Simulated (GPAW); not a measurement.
# Second-order optical response of ZnS

Wanted: χ(2) of ZnS below and across the gap. The cell comes from an older database entry, whose edges can differ from later determinations, mostly by under a per cent.

Method: DFT, PBE, plane-wave PAW (GPAW data sets), scalar-relativistic, independent-particle second-harmonic generation, in GPAW 26.7.0.

This is a report of a sequence of runs, with most program output left out.

The database entry behind the starting cell differs from later determinations by our own check (about 0.1 % short), so it need not match the best structure at ambient conditions.

## (1) The starting structure

It takes space group F-43m (No. 216, cubic). The conventional cell has a = 5.404 Å, b = 5.404 Å, c = 5.404 Å, α = 90.00°, β = 90.00°, γ = 90.00°. Zn has 4 S at 2.34 Å nearest. S has 4 Zn at 2.34 Å nearest. Farther neighbours and most contacts between anions are not listed.

## (2) Ground state

The self-consistent density comes first; it also tells whether there is a gap, which decides the occupations and the need for a Drude term.

This step: DFT, PBE, plane-wave PAW (GPAW data sets), scalar-relativistic, ground state (GPAW 26.7.0).

gs.py

```python
from ase import Atoms
from ase.dft.bandgap import bandgap
from gpaw import GPAW, PW, FermiDirac

atoms = Atoms(['Zn', 'S'],
              cell=[[0.000000000000, 2.702000000000, 2.702000000000],
                    [2.702000000000, 0.000000000000, 2.702000000000],
                    [2.702000000000, 2.702000000000, 0.000000000000]],
              scaled_positions=[[0.750000000000, 0.750000000000, 0.750000000000],
                                [0.000000000000, 0.000000000000, 0.000000000000]],
              pbc=[True, True, True])
atoms.calc = GPAW(mode=PW(500), xc='PBE', kpts={'size': (7, 7, 7), 'gamma': True},
                  occupations=FermiDirac(0.05), maxiter=150, txt='gs.txt')
print('energy (eV)', atoms.get_potential_energy())
print('Fermi level (eV)', atoms.calc.get_fermi_level())
print('valence electrons', atoms.calc.get_number_of_electrons())
print('gap (eV)', bandgap(atoms.calc, output=None)[0])
print('direct gap (eV)', bandgap(atoms.calc, direct=True, output=None)[0])
atoms.calc.write('gs.gpw')
```

Run with:

```
OMP_NUM_THREADS=1 python gs.py
```

Run time: 7.9 s. Hardware: 1 thread of Arm Neoverse N1, shared host; peak memory 0.13 GiB.

This step gave:

* energy: -6.915 eV
* Fermi energy: 4.698 eV
* gap on the k-mesh: 2.105 eV
* direct gap on the mesh: 2.105 eV
* electrons: 18

There is a gap, 2.11 eV on this mesh (points off the mesh can give less).

## (3) Momentum matrix elements

Second-order sums need momentum matrix elements between all pairs of bands on a mesh that isn't folded by the point group.

This step: DFT, PBE, plane-wave PAW (GPAW data sets), scalar-relativistic, bands at fixed density, momentum matrix elements (GPAW 26.7.0).

nlo.py

```python
from ase.dft.bandgap import bandgap
from gpaw import GPAW, FermiDirac
from gpaw.nlopt.matrixel import make_nlodata

calc = GPAW('gs.gpw').fixed_density(kpts={'size': (10, 10, 10), 'gamma': False}, nbands=27, convergence={'bands': 21},
                                    occupations=FermiDirac(0.001), symmetry={'point_group': False, 'time_reversal': True}, txt='nlo.txt')
print('gap (eV)', bandgap(calc, output=None)[0])
print('direct gap (eV)', bandgap(calc, direct=True, output=None)[0])
print('top band over the Fermi level (eV)', min(calc.get_eigenvalues(kpt=k)[20] for k in range(len(calc.get_ibz_k_points()))) - calc.get_fermi_level())
calc.write('nlo.gpw', mode='all')
make_nlodata('nlo.gpw', ni=0, nf=21).write('mml.npz')
```

Run with:

```
OMP_NUM_THREADS=1 python nlo.py
```

Elapsed: 4.3 min, on 1 thread; peak memory 0.52 GiB.

Numbers from this step:

| Quantity | Value |
| --- | --- |
| direct gap on the mesh | 2.330 eV |

## (4) Second-harmonic generation

χ(2) couples two photons to one and vanishes in a crystal with a centre of inversion.

This step: DFT, PBE, plane-wave PAW (GPAW data sets), scalar-relativistic, independent-particle second-harmonic generation (GPAW 26.7.0).

shg.py

```python
import numpy as np
from gpaw.mpi import world
from gpaw.nlopt.basic import NLOData
from gpaw.nlopt.shg import get_shg

nlodata = NLOData.load('mml.npz', comm=world)
w = np.linspace(0.05, 6, 121)
for pol in ['xyz']:
    x = get_shg(nlodata, freqs=w, eta=0.05, pol=pol, eshift=0, gauge='lg', out_name=f'shg_{pol}.npy')
    np.savetxt(f'shg_{pol}.txt', np.c_[w, x[1].real * 1e12, x[1].imag * 1e12], fmt='%.5g', header='eV, Re and Im chi(2) in pm/V')
```

Run with:

```
OMP_NUM_THREADS=1 python shg.py
```

Wall time 44 s (1 thread); peak memory 0.1 GiB.

This step gave:

| Quantity | Value |
| --- | --- |
| largest chi(2) component at low energy | 38.51 pm/V |
| largest chi(2) at a resonance | 432.6 pm/V |

The |χ(2)(−2ω;ω,ω)|, xyz by pump photon energy:

| pump photon energy (eV) | \|χ(2)(−2ω;ω,ω)\|, xyz (pm/V) |
| --- | --- |
| 0.2 | 39.0 |
| 0.4 | 40.8 |
| 0.6 | 44.1 |
| 0.8 | 50.1 |
| 1.0 | 62.7 |
| 1.2 | 65.0 |
| 1.4 | 96.8 |
| 1.6 | 75.9 |
| 1.8 | 115 |
| 2.0 | 106 |
| 2.2 | 160 |
| 2.4 | 117 |
| 2.6 | 142 |
| 2.8 | 121 |
| 3.0 | 255 |
| 3.2 | 187 |
| 3.4 | 240 |
| 3.6 | 418 |
| 3.8 | 208 |
| 4.0 | 196 |
| 4.2 | 98.6 |
| 4.4 | 39.7 |
| 4.6 | 62.5 |
| 4.8 | 72.4 |
| 5.0 | 87.5 |
| 5.2 | 118 |
| 5.4 | 54.5 |
| 5.6 | 80.1 |
| 5.8 | 93.8 |
| 6.0 | 48.7 |

## (5) Shift current

The shift current is the intrinsic part of the bulk photovoltaic effect.

This step: DFT, PBE, plane-wave PAW (GPAW data sets), scalar-relativistic, independent-particle shift current (GPAW 26.7.0).

shift.py

```python
import numpy as np
from gpaw.mpi import world
from gpaw.nlopt.basic import NLOData
from gpaw.nlopt.shift import get_shift

nlodata = NLOData.load('mml.npz', comm=world)
w = np.linspace(0.0, 8, 121)
for pol in ['xyz']:
    x = get_shift(nlodata, freqs=w, eta=0.2, pol=pol, eshift=0, Etol=0.01, out_name=f'shift_{pol}.npy')
    np.savetxt(f'shift_{pol}.txt', np.c_[w, x[1].real * 1e6], fmt='%.5g', header='eV, sigma in uA/V^2')
```

Run with:

```
OMP_NUM_THREADS=1 python shift.py
```

It took 2.5 s on 1 thread; peak memory 0.11 GiB.

Numbers from this step:

* largest shift conductivity in size: 29.00 uA/V²

Table of shift-current conductivity, xyz by photon energy:

| photon energy (eV) | shift-current conductivity, xyz (uA/V²) |
| --- | --- |
| 0.0 | 0 |
| 0.5 | -0.0700 |
| 1.0 | -0.153 |
| 1.5 | -0.277 |
| 2.0 | -0.594 |
| 2.5 | -1.46 |
| 3.0 | -2.52 |
| 3.5 | -3.45 |
| 4.0 | -6.01 |
| 4.5 | -9.33 |
| 5.0 | -10.5 |
| 5.5 | -17.9 |
| 6.0 | -27.6 |
| 6.5 | -23.9 |
| 7.0 | -22.1 |
| 7.5 | -24.5 |
| 8.0 | -17.0 |

## (6) Summary of results

```
largest chi(2) component at low energy (second-harmonic generation, xyz) : 38.5 pm/V
largest shift conductivity in size (shift current)                       : 29.0 uA/V²
```

In words: The largest component at low energy is 38.5 pm/V; the highest resonance of the components run reaches 433 pm/V on the program's fine grid, a height that hangs on mesh and broadening. Heights and fine structure depend on the k-mesh and the broadening typed. These are independent-particle sums without local fields or excitons, and a gap that is too small makes χ(2) too large. Second-order sums converge slowly in k, and this mesh is coarse, so single components can be off by a large factor.

[Machine, clock and banner lines and Python warnings are left out of the logs.]

[Logs are printed without paths, hosts, clocks, repeated set-up lines and the standing remarks that a program may print on its own settings, such as how far it seeks lower states.]

[Hosts, paths, dates, database ids (printed as entryN), source tags and the programs' standing remarks are cut or masked in the printed files.]
